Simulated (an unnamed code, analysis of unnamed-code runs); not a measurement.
# Capture and optical transitions at V_O (F centre) in Li2O (Fm-3m) (+1/0)

Aim: the energy curves of two charge states of V_O (F centre) in Li2O (Fm-3m) along the line between their structures, and what follows for transitions and capture. Model: a cell of 96 host atoms with 1 O taken out, both states relaxed beforehand.

Calculated with the unnamed code; plane-wave PAW DFT, r2SCAN; two charge states of a defect supercell on the line between their minima, with what follows for optical transitions and capture.

**1. Starting point**

The cell holds 95 atoms: 64 Li and 31 O. Cell: a = 9.146 Å, b = 9.146 Å, c = 9.146 Å, α = 90.0°, β = 90.0°, γ = 90.0°. It derives from Li2O (space group Fm-3m). Nearest the centre at fractional (0.500, 0.500, 0.500): Li54 at 2.06 Å, Li62 at 2.06 Å, Li73 at 2.06 Å, Li89 at 2.06 Å, Li4 at 2.07 Å, Li20 at 2.07 Å, Li31 at 2.07 Å, Li39 at 2.07 Å.

Screening for the image-charge correction: ε∞ = 2.93, ε0 = 6.74, computed on the host (DFPT, PBEsol, on the LDA cell), and a cell off the functional's own equilibrium shifts the ionic part.

The cell's shortest repeat is 9.1 Å.

Found beforehand by place-levels on the two relaxed states: the level (+1/0) lies 2.86 eV above the valence top of a gap of 5.77 eV (r2SCAN).

**2. Charge 0 at its own minimum**

This point is the zero of the line: the relaxed structure of the state that holds the electron.

File cc1.q0.l0/input.yaml:

```yaml
crystal:
  lattice:
    - [9.14563335, 0.0, 0.0]
    - [0.0, 9.14563335, 0.0]
    - [0.0, 0.0, 9.14563335]
  atoms:
    - { symbol: Li, position: [0.12417626246, 0.12481058588, 0.37502999119] }
    - { symbol: Li, position: [0.12417052983, 0.37508971826, 0.12476143078] }
[... 1 atom line left out ...]
    - { symbol: Li, position: [0.36910621213, 0.36978149295, 0.3697111593] }
[... 2 atom lines left out ...]
    - { symbol: Li, position: [0.3746221684, 0.12416017993, 0.37519065888] }
    - { symbol: Li, position: [0.37461462586, 0.37528443739, 0.12409407648] }
[... 6 atom lines left out ...]
    - { symbol: Li, position: [0.37461740949, 0.12417806703, 0.62489953102] }
[... 4 atom lines left out ...]
    - { symbol: Li, position: [0.36912865044, 0.36979267017, 0.63038891902] }
[... 3 atom lines left out ...]
    - { symbol: O, position: [0.24796642111, 0.24861310373, 0.50005471108] }
[... 6 atom lines left out ...]
    - { symbol: Li, position: [0.36907969369, 0.63045586052, 0.36971938739] }
[... 3 atom lines left out ...]
    - { symbol: O, position: [0.24795755215, 0.50012100957, 0.24854813788] }
[... 3 atom lines left out ...]
    - { symbol: Li, position: [0.36912069529, 0.63047248788, 0.63040083791] }
[... 7 atom lines left out ...]
    - { symbol: O, position: [0.24797325725, 0.50011204682, 0.75156357342] }
    - { symbol: O, position: [0.24795909202, 0.7516222425, 0.50005494291] }
    - { symbol: Li, position: [0.62432832686, 0.12419387227, 0.37520565888] }
    - { symbol: Li, position: [0.62432403139, 0.37523860592, 0.12408981364] }
[... 1 atom line left out ...]
    - { symbol: Li, position: [0.87541776503, 0.37525961178, 0.37519488575] }
[... 1 atom line left out ...]
    - { symbol: Li, position: [0.62978185979, 0.36981318034, 0.36970698337] }
[... 3 atom lines left out ...]
    - { symbol: O, position: [0.49946560828, 0.2486205198, 0.2485482567] }
[... 3 atom lines left out ...]
    - { symbol: Li, position: [0.62980138944, 0.36976605536, 0.63038190643] }
[... 2 atom lines left out ...]
    - { symbol: Li, position: [0.62432609093, 0.12414611502, 0.62491640489] }
    - { symbol: Li, position: [0.62434464764, 0.37527506843, 0.87599945487] }
[... 1 atom line left out ...]
    - { symbol: Li, position: [0.87542811472, 0.37525859785, 0.62490280688] }
[... 1 atom line left out ...]
    - { symbol: O, position: [0.49947815004, 0.2486129593, 0.75155385173] }
[... 1 atom line left out ...]
    - { symbol: O, position: [0.75096908187, 0.24861984606, 0.50005298357] }
    - { symbol: Li, position: [0.62975460021, 0.63048670028, 0.36974212467] }
[... 3 atom lines left out ...]
    - { symbol: Li, position: [0.62434634115, 0.62494922906, 0.12412289295] }
    - { symbol: Li, position: [0.62432714359, 0.87610448601, 0.37518152502] }
    - { symbol: Li, position: [0.87538765755, 0.62496626665, 0.37518930088] }
[... 2 atom lines left out ...]
    - { symbol: O, position: [0.49946215751, 0.75162619951, 0.2485599049] }
    - { symbol: O, position: [0.75096348687, 0.5001195086, 0.24855847456] }
[... 1 atom line left out ...]
    - { symbol: Li, position: [0.62433523381, 0.62498695736, 0.87603258831] }
    - { symbol: Li, position: [0.62432889576, 0.87605699268, 0.62489210847] }
    - { symbol: Li, position: [0.87543207347, 0.62496602165, 0.62489801955] }
[... 1 atom line left out ...]
    - { symbol: Li, position: [0.62980454004, 0.63044352184, 0.63041797956] }
[... 3 atom lines left out ...]
    - { symbol: O, position: [0.49947787979, 0.75161907771, 0.75156005834] }
    - { symbol: O, position: [0.75097868754, 0.50010949179, 0.7515532296] }
    - { symbol: O, position: [0.75096295177, 0.7516166332, 0.50005768074] }
  host:
    repeats: [2, 2, 2]
    atoms:
      - { symbol: Li, position: [0.25, 0.25, 0.75] }
      - { symbol: Li, position: [0.25, 0.75, 0.25] }
      # ... 10 more atoms of the perfect host
basis:
  ecutwfc: 500
  xc_grid: 2
hamiltonian:
  xc: r2scan
kpoints:
  mp_grid: { grid: [1, 1, 1] }
scf:
  occupations: { method: fermi_dirac, width: 0.01 }
  max_iter: 100
output:
  forces: true
  charged_corrections:
    epsilon: 2.93
    static_epsilon: 6.74
    defect_position: [0.5, 0.5, 0.5]
  eigenvalues: true
checkpoint:
  read: "../q0.relax_smeared.run"
  write: "../cc1.q0.l0.run"
  compress: false
  write_wavefunctions: false
  write_every: 100000
```

Run with:

```sh
$ dft run input.yaml --threads 4 --pin off --max-ram 7536MiB --backend cpu --events-out ev --progress --plain --runs-dir out
```

Numbers of over 12 decimals in the logs are rounded to 6 here.

Log:

```text
[... repeated set-up lines and file paths are left out, and long positions are rounded to six places ...]
Engine: dft, x86_64-unknown-linux-gnu
Pseudopotentials: kind: paw
Pseudopotential: Li, paw, valence charge 3, recommended cutoff 500 eV (meta_gga), Li.paw
Pseudopotential: O, paw, valence charge 6, recommended cutoff 500 eV (meta_gga), O.paw
Functional definition: r2SCAN
  parameter k0 = 0.174
  parameter k1 = 0.065
  parameter a1 = 4.9479
  exchange = r2scan_x(k0 = k0, k1 = k1, a1 = a1)
  correlation = r2scan_c
Crystal: 95 atoms, lattice volume = 764.965 Å³
Basis set: ecut = 500 eV, 19549 PW (Γ), exchange–correlation on 144×144×144 points (8 copies of the dense FFT grid, shifted against one another)
Bands: 284, of which v1, the nominal top of the filled ones, is band 189 counted from 1 (188 counted from 0)
Symmetry: 1 space group operations
Space group: P1 (ITA 1), of the structure as read, at distance tolerance 9.1e-5 Å
k-points: 1
Non-local potential: Li, projectors of the file, l = 0: 3, l = 1: 2, l = 2: 1
Non-local potential: O, projectors of the file, l = 0: 2, l = 1: 2, l = 2: 1
PAW form: soft (Blöchl's): semilocal exchange-correlation on the pseudo side does not see the compensation charge
PAW frozen core: O, regenerated for the run's functional (the file was generated under x = pbe(κ = 0.804, μ = 0.219515), c = pbe(β = 0.066725))
PAW one-centre angular grid: Li, 302 points (default); XC on 327 of its mesh's 2665 points in the sphere
PAW one-centre angular grid: O, 302 points (default); XC on 160 Gauss nodes
Initial density: read from a saved state, or passed on in memory by an earlier SCF of this step, an earlier step, the calling program or the single point that the run made first
Initial wavefunctions: those read from a saved state, or passed on in memory by an earlier step or the calling program
Functional: x = r2scan, c = r2scan; τ floored in thin density (d = 2e-4 eV/Å³)
SCF iter   1: F=—  HF=-30857.003162 eV  |F-HF|=—  |Δ(HF+E_count)|=         —  Δρ=1.86e-6  dr2=1.23e-8  dr2_τ=2.30e-9  ethr=1.03e-11  ⟨swp⟩=3.0  Hψ=658  notcnv=0
preconditioner: auto → Resta (q_TF=auto, 2.426 Å⁻¹)  ε∞=2.7  [insulator: Δε(μ)=2.909 eV  Ē_g=16.340 eV  σ=0.010 eV  W_gap=1.00  n_scr=178 (ndim 8)  ℏωp=21.2 eV  f_vac=0.000  D(μ)=0.00/eV (n_scr^D=0)  ε∞_Penn≈2.7]
SCF iter   2: F=-30857.003162 eV  HF=-30857.003162 eV  |F-HF|=6.57e-9  |Δ(HF+E_count)|=   1.27e-8  Δρ=1.09e-6  dr2=4.55e-9  dr2_τ=5.63e-10  ethr=3.25e-12  ⟨swp⟩=2.0  Hψ=477  notcnv=0
SCF 1 converged in 2 iterations: F = -30857.003162 eV  dr2 = 4.55e-9
  greatest PAW one-centre occupation: 0.999 electrons in one spin orbital (limit 2), on the Li atom at site 37 (counted from 0), in its partial waves of l = 0
SCF converged after 2 iterations
Free energy (F): -30857.003162 eV
Harris-Foulkes:  -30857.003162 eV  (|F-HF|=6.57e-9)
Internal energy: -30857.003162 eV  (E = F + TS)
E sigma→0 (E₀):  -30857.003162 eV
Fermi energy:    6.978066 eV
--- Per-component energies (eV) ---
  E_band       = -5862.867634
  E_kinetic    = 7011.626536
  E_local      = -18122.024791  (includes V_loc(G=0)·N_el)
  E_nonlocal   = -646.706134
  E_hartree    = 6068.338260
  E_xc         = -3023.939667
  E_vxc        = -4354.416993  (∫ρ·V_xc dr)
  E_paw        = -6361.251176  (= ΣΔE_a)
  E_vpaw       = -2169.827259  (= ΣTr[D̂ρ^β])
  E_aug_tail   = 0.028086  (compensation charges beyond the density's cutoff)
  E_vtau       = 281.776211  (kinetic-family band-sum trace: ∫τ·v_τ [+ j·A + Jᵃ·Aᵃ] dr)
  E_ewald      = -15782.084107
  E_core_change = -0.990168  (= ΣΔE_core)
  E_smearing   = -0.000000  (= −TS)
  E_closure    = -0.000000  (closes the sum)
  Σ components = -30857.003162   (vs F -30857.003162, Δ=0.00e0)
--- Forces (eV/Å), atoms counted from 1 ---
  atom   1  Li     0.00041188    -0.00000661    -0.00009245
  atom   2  Li     0.00046512    -0.00023613    -0.00023647
  [... 1 atom left out ...]
  atom   4  Li     0.00039558     0.00009672     0.00027768
  [... 15 atoms left out ...]
  atom  20  Li     0.00010617     0.00017599    -0.00019358
  [... 10 atoms left out ...]
  atom  31  Li     0.00080329    -0.00006243     0.00021263
  [... 7 atoms left out ...]
  atom  39  Li     0.00047793    -0.00037626    -0.00043490
  [... 14 atoms left out ...]
  atom  54  Li     0.00018595    -0.00040673     0.00041945
  [... 7 atoms left out ...]
  atom  62  Li    -0.00005076     0.00037755     0.00017375
  [... 9 atoms left out ...]
  atom  72  O      0.00049691    -0.00021558    -0.00001263
  atom  73  Li     0.00054451    -0.00061316    -0.00007775
  [... 9 atoms left out ...]
  atom  83  O      0.00055021    -0.00008633    -0.00026152
  [... 5 atoms left out ...]
  atom  89  Li    -0.00027267    -0.00001568    -0.00053573
  [... 6 atoms left out ...]
  max |Σ_I F_I| component: 3.65e-2 eV/Å
--- Band table (eV) ---
  k-point 0: bands = ["-41.4826", "-41.4255", "-41.4255", "-41.4154", [... 276 left out ...] "17.3766", "17.3832", "17.3832", "17.3833"]
```

Run time: 5.9 s. Hardware: 4 threads of Intel Xeon Platinum 8375C at 2.90GHz (Ice Lake), shared host; peak memory 1.3 GiB.

**3. The two energy curves**

To see how much energy the lattice takes up, both states are solved on one line of structures that joins their minima and runs past them.

Structures on the straight line R(λ) = R₀ + λ (R₁ − R₀), with the centre of mass held: λ = 0 is the minimum of charge 0, λ = 1 that of charge +1. Each run starts from a saved state.

One of them, charge +1, moment 1, at λ = -0.4:

cc1.qp1_M1.lm0.4/input.yaml differs from cc1.q0.l0/input.yaml in the positions (at λ = -0.4) and in:

```yaml
total_charge: 1
magnetization:
  spin_polarized: true
  initial_magnetization: 1
  spin_locking: { lock_magnetization: hard }
output:
  forces: true
  charged_corrections:
    epsilon: 2.93
    static_epsilon: 6.74
    defect_position: [0.5, 0.5, 0.5]
checkpoint:
  read: "../qp1_M1.relax_smeared.run"
  write: "../cc1.qp1_M1.lm0.4.run"
  compress: false
  write_wavefunctions: false
  write_every: 100000
```

Log:

```text
[...]
Warning: This run holds its total moment fixed (magnetization.spin_locking.lock_magnetization: hard) and mixes its density by anderson or broyden (scf.mixing.algorithm, typed or taken by auto). [...]
Warning: checkpoint.read: the run can stay near the saved state's solution: 95 site(s) moved relative to the saved geometry (max |Δs| = 8.644e-3 fractional); [...]
[...]
E_corr1          = +0.762334  (monopole, q²α_M/2εL)
  F Makov-Payne    = n/a  (the rows are of the electrons' constant alone; dft place-levels tells what screens the charge)
  no potential alignment in this run, which stands beside a crystal: run the host's input off dft write-host-input, and read the two finished runs by dft place-levels (neither reads a slab, a wire or a sheet, whose cell leaves a vacuum)
--- Band table (eV) ---
[...]
[key lines of the parts left out:]
SCF converged after 11 iterations
Magnetization: 1.0000 μB (189.0000 up, 188.0000 down)
Free energy (F): -30861.924185 eV
Fermi energy:    3.940634 (↑ 5.436874, ↓ 3.840484) eV
```

Wall time 35 s (4 threads); peak memory 2.1 GiB; 2.2 min of CPU time.

One of them, charge 0, at λ = -0.4:

The input cc1.q0.lm0.4/input.yaml has the atoms of cc1.qp1_M1.lm0.4/input.yaml; these sections differ:

```yaml
checkpoint:
  read: "../q0.relax_smeared.run"
  write: "../cc1.q0.lm0.4.run"
  compress: false
  write_wavefunctions: false
  write_every: 100000
```

Left out against it: total_charge and magnetization.

Log:

```text
[...]
Crystal: 95 atoms, lattice volume = 764.965 Å³
Basis set: ecut = 500 eV, 19549 PW (Γ), exchange–correlation on 144×144×144 points (8 copies of the dense FFT grid, shifted against one another)
Bands: 284, of which v1, the nominal top of the filled ones, is band 189 counted from 1 (188 counted from 0)
Symmetry: 1 space group operations
[...]
k-points: 1
[...]
[... 7 atoms left out ...]
  atom  62  Li     0.18423824    -0.18395148     0.18451693
  [... 9 atoms left out ...]
  atom  72  O     -0.20804035     0.20809693     0.00017590
  atom  73  Li     0.18473496     0.18344657    -0.18410501
  [... 9 atoms left out ...]
  atom  83  O     -0.20785811    -0.00041683     0.20808391
  [... 5 atoms left out ...]
  atom  89  Li     0.18371813     0.18408256     0.18367964
  [... 6 atoms left out ...]
  max |Σ_I F_I| component: 3.45e-2 eV/Å
--- Band table (eV) ---
[...]
[key lines of the parts left out:]
SCF converged after 8 iterations
Free energy (F): -30856.931061 eV
Fermi energy:    6.800531 eV
```

Wall time 14 s (4 threads); peak memory 1.4 GiB.

Energies over each state's lowest point (eV):

| λ | Q (amu½ Å) | charge +1, moment 1 | charge 0 |
| --- | --- | --- | --- |
| -0.4 | -0.324 | 0.8994 | 0.0721 |
| 0 | 0.000 | 0.4565 | 0.0000 |
| 0.5 | 0.405 | 0.1131 | 0.1106 |
| 1 | 0.810 | 0.0000 | 0.4356 |
| 1.4 | 1.134 | 0.0719 | 0.8415 |

The 10 points took 3.3 min together, 15 s each at the median.

On a common scale the upper curve is charge +1 with an electron at the conduction bottom, so its minimum is set 2.91 eV (gap less level) over that of charge 0.

**4. The curves put together**

Each curve is fitted by a parabola E = ½ Ω² Q² through its own minimum; ħΩ is the phonon energy of the one effective mode and S = relaxation energy / ħΩ its Huang–Rhys factor.

ΔQ = 0.810 amu½ Å, ΔR = 0.279 Å, so the mode's mass is 8.4 amu.

```
              state  ħΩ (meV)  relaxation energy (eV)     S  largest miss of the parabola (meV)
charge +1, moment 1      76.4                   0.456  5.97                                 1.8
           charge 0      74.1                   0.436  5.88                                 4.7
```

Move from the lower to the upper state's minimum by atom:

```csv
atom,x (Å),y (Å),z (Å),size
Li54,0.0500,-0.0500,-0.0500,0.0866
Li62,0.0500,-0.0500,0.0500,0.0866
Li89,0.0500,0.0500,0.0500,0.0866
Li73,0.0500,0.0490,-0.0500,0.0860
Li31,-0.0490,0.0500,-0.0500,0.0860
Li20,-0.0490,-0.0500,0.0500,0.0860
Li4,-0.0490,-0.0500,-0.0500,0.0860
Li39,-0.0490,0.0500,0.0500,0.0860
O24,0.0220,0.0220,0.0000,0.0311
O35,0.0220,0.0000,0.0220,0.0311
O48,0.0220,-0.0220,0.0000,0.0311
O47,0.0220,0.0000,-0.0220,0.0311
```

**5. Vertical changes of charge, corrected**

In an optical transition the ions can't follow, so only the electrons screen the change of charge; place-levels corrects the end points with that in mind.

File cc1.vertical.yaml:

```yaml
host:
  run: host.point.run
  levels_from: { run: edges.point.run }
states: [qp1_M1.point.run, q0.point.run]
geometry_from:
  qp1_M1.point.run: qp1_M1.relax_smeared.run
  q0.point.run: q0.relax_smeared.run
  cc1.qp1_M1.l1.run: qp1_M1.relax_smeared.run
  cc1.q0.l0.run: q0.relax_smeared.run
chemical_potentials:
  O:
    energy: -565.983079
    dataset: "<sha256 of the dataset>"
epsilon: 2.93
static_epsilon: 6.74
vertical:
  - { from: cc1.qp1_M1.l1.run, to: cc1.q0.l1.run, alignment: { sites: { defect_position: [0.5, 0.5, 0.5] } } }
  - { from: cc1.q0.l0.run, to: cc1.qp1_M1.l0.run, alignment: { sites: { defect_position: [0.5, 0.5, 0.5] } } }
```

Run with:

```sh
$ dft place-levels cc1.vertical.yaml -- --threads 4 --pin off --max-ram 7536MiB
```

Log:

```text
[...]
(+1/0) 2.861 eV above the valence edge, 2.906 eV under the conduction edge
formation energy of charge +1: +4.273 eV with the Fermi level at the valence edge
formation energy of charge 0: +7.134 eV with the Fermi level at the valence edge
vertical +1 to 0: -2.064 eV against the conduction edge, +3.702 eV against the valence edge
  from vertical[0].from (cc1.qp1_M1.l1.run) to vertical[0].to (cc1.q0.l1.run): correction +0.181 eV (with +0.000 eV of the moments' energy among images, +0.000 omitted), at epsilon 2.93, the first's at 6.74; [...]
  one-particle level at charge +1: +2.863 eV over the valence edge, correction -0.537 eV
  of that level: its mesh has one k-point along a cell vector, or a list of points, so that it can be tenths of an eV off: output.eigenstates.nscf_kmesh removes part of the error, and two divisions an axis in kpoints.mp_grid remove most of it
  one-particle level at charge 0: +4.492 eV over the valence edge, correction +0.899 eV
[...]
vertical 0 to +1: +3.781 eV against the conduction edge, -1.986 eV against the valence edge
[...]
charge 0: +0.000 eV for its dipole among its images, +0.000 omitted
  of states[0] (qp1_M1.point.run): how wide its charge is, is not read beside other atoms or cores, and a band state would take no correction. [...]
  of states[1] (q0.point.run): its only k-point is the zone centre, where a defect's energies can be off by tenths of an eV or more: see "From the zone centre to a mesh" in the quickstart
  of vertical[0].from (cc1.qp1_M1.l1.run): its only k-point is the zone centre, where a defect's energies can be off by tenths of an eV or more: see "From the zone centre to a mesh" in the quickstart; stability_check_not_made
  of vertical[0].to (cc1.q0.l1.run): its only k-point is the zone centre, where a defect's energies can be off by tenths of an eV or more: see "From the zone centre to a mesh" in the quickstart
  of vertical[1].from (cc1.q0.l0.run): its only k-point is the zone centre, where a defect's energies can be off by tenths of an eV or more: see "From the zone centre to a mesh" in the quickstart
  of vertical[1].to (cc1.qp1_M1.l0.run): its only k-point is the zone centre, where a defect's energies can be off by tenths of an eV or more: see "From the zone centre to a mesh" in the quickstart; stability_check_not_made
```

Wall time 0.44 s (4 threads).

Vertical changes of charge, corrected (eV). The first two columns give the cost with the electron taken from or given to that edge; the vertical level is the first column, with its sign turned where an electron leaves. One-particle levels count from the valence top, with their correction in brackets; a star marks one that the program finds not clear of the host's bands.

```csv
charges,"cost, electron at the valence top","cost, electron at the conduction bottom",correction,"one-particle level, first charge",second charge
+1 to 0,3.70,-2.06,0.18,2.86 (-0.54),4.49 (+0.90)
0 to +1,-1.99,3.78,0.64,2.88 (+0.09),1.14 (-1.37)
```

[end of part 1 of 2]

[Logs are printed without paths, hosts, clocks, repeated set-up lines and the standing remarks that a program may print on its own settings, such as how far it seeks lower states.]

[Hosts, paths, dates, database ids (printed as entryN), source tags and the programs' standing remarks are cut or masked in the printed files.]

[For some hosts the program warned that the k-mesh of the response run may be too coarse for force constants and the static dielectric constant; such warnings are not shown here.]
